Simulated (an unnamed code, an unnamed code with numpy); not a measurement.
# Ga2O3: band edges, effective masses and transport, part 3 of 3

How do electrons and holes move in Ga2O3? Find the band edges, their curvature and the transport coefficients against doping.

unnamed code; DFT PBEsol, scalar-relativistic, plane waves, PAW; PAW set soft_1.

So far. Step 5 (Band mesh and path): The path shows an indirect gap of 2.23 eV (valence top between M2 and D, conduction bottom at Γ). The least direct gap is 2.25 eV. Step 8 (Effective masses): The refined gap is 2.224 eV, 9 meV under the value on the ground-state mesh, which misses an extremum.

### Step 9. Transport from the interpolated bands (continued)

Mean of the diagonal. Seebeck coefficient against p-type doping:

```
p-type doping (cm^-3)  300 K (μV/K)  600 K (μV/K)  900 K (μV/K)
               1.0e17           972          1032          1058
               1.0e18           774           834           859
               3.0e18           679           739           764
               1.0e19           575           636           661
               3.0e19           481           541           566
               1.0e20           378           437           462
               3.0e20           285           343           367
               1.0e21           187           239           263
```

The density of states has structure finer than the step of the table below, so its rows give means over 0.2 eV, whole bins alone (the curve runs from -1.5 to 3.72 eV). Peaks (eV: height): -0.94: 10.8, -0.74: 13.5, -0.62: 11.6, -0.10: 11.6.

The density of states by energy, zero at the valence-band maximum; means over each step:

```
energy (eV)  density of states (states/eV/cell)
       -1.4                                8.20
       -1.2                                8.42
       -1.0                                9.35
       -0.8                                10.3
       -0.6                                10.5
       -0.4                                4.93
       -0.2                                5.03
        0.0                                2.46
        0.2                                   0
        0.4                                   0
        0.6                                   0
        0.8                                   0
        1.0                                   0
        1.2                                   0
        1.4                                   0
        1.6                                   0
        1.8                                   0
        2.0                                   0
        2.2                             0.00510
        2.4                              0.0362
        2.6                              0.0643
        2.8                              0.0978
        3.0                               0.127
        3.2                               0.169
        3.4                               0.206
        3.6                               0.254
```

Settings: bands on 8×8×6 points, 628 star functions (5 a point), sums on 60×60×28; no shift of the gap.

The thermal density-of-states mass of electrons, 0.22 mₑ, agrees with 0.23 mₑ from the curvature and the valley count.

### Step 10. What came out

```yaml
gap: 2.224 eV, indirect
valence_band_maximum: k = (-0.55, -0.45, 0.5)
conduction_band_minimum: Γ
electron_masses_m: 0.22, 0.229, 0.241
hole_masses_m: 3.01, 3.33, 4.44
hole_valleys: 2
seebeck_coefficient_at_300_k_p_type_1e19_cm_minus3_x_y_z: 569, 570, 587 µV/K
```

In words: Ga2O3 has an indirect gap of 2.22 eV at this level, from k = (-0.55, -0.45, 0.5) to Γ, with conductivity masses of 0.23 mₑ (from the curvature) for electrons and 3.5 mₑ for holes. The conduction valley is nearly isotropic. Between 1e17 and 1e18 cm⁻³ the Seebeck coefficient of holes falls by 198 µV/K, the (k/e) ln 10 = 198 µV/K a decade of a non-degenerate gas. At 300 K and 1e18 cm⁻³ the holes give a Lorenz number of 1.45e-8 V²/K², against 1.86e-8 for one parabolic band: bands that are flat along one direction or narrow against kT pull it down (1.49e-8 in two dimensions). Semilocal functionals usually give gaps that are too small, and light masses that are too light along with them. Spin–orbit coupling is left out, which can shift and split bands of the heavier elements. The PAW files were made for PBE, whichever functional acts on the valence electrons.

Comparison with the measured values:

```
                                       quantity  measured           PBEsol
                     band gap (direct gap) (eV)       4.6  2.25 (-2.35 eV)
effective mass (band mass at the minimum) (m_e)      0.28   0.23 (-17.9 %)
```

Measured values from pmc:11328124 (2024) and arxiv:1908.09569 (2019).

**Verdict.** The band gap is off by -2.35 eV: a clear miss. Local and semilocal functionals usually give gaps below the measured ones. An optical gap can lie under the band gap by the exciton's binding. Zero-point and thermal motion shift the measured gap. The effective mass is off by -17.9 %: fair agreement.

Measured cost of this study's runs, whether or not they are used above (unnamed code, Ga2O3, 10 atoms, cutoff 600 eV), all on 8 threads of Arm Neoverse V1, shared host:

| run | level | k-mesh | dense mesh | runs | wall time |
| --- | --- | --- | --- | --- | --- |
| SCF | PBEsol | 6×6×4 | – | 1 | 4.8 s |
| cell relaxation | PBEsol | 8×8×4 | – | 2 | 26 to 46 s each |
| SCF, dense-mesh levels and bands, from a saved state | PBEsol | 8×8×4 | 8×8×6 | 1 | 14 s |
| SCF and states at listed k-points, from a saved state | PBEsol | 8×8×4 | – | 3 | 5.8 to 14 s each |
| relaxation of atoms and states at listed k-points | PBEsol | 6×6×4 | – | 8 | 22 to 30 s each |
| DFPT phonons | PBEsol | 8×8×4 | – | 1 | 12 min |
| SCF | r2SCAN | 8×8×4 | – | 1 | 15 s |
| SCF, dense-mesh levels and bands, from a saved state | r2SCAN | 8×8×4 | 8×8×6 | 1 | 19 s |
| SCF and states at listed k-points, from a saved state | r2SCAN | 8×8×4 | – | 3 | 8.5 to 19 s each |

Each time is that of one step. Some steps read the files of earlier runs, which need not all be listed here.

[Launcher and loader lines and one remark on files are left out of these logs.]

[Logs are printed without paths, hosts, clocks, repeated set-up lines and the standing remarks that a program may print on its own settings, such as how far it seeks lower states.]

[Hosts, paths, dates, database ids (printed as entryN), source tags and the programs' standing remarks are cut or masked in the printed files.]
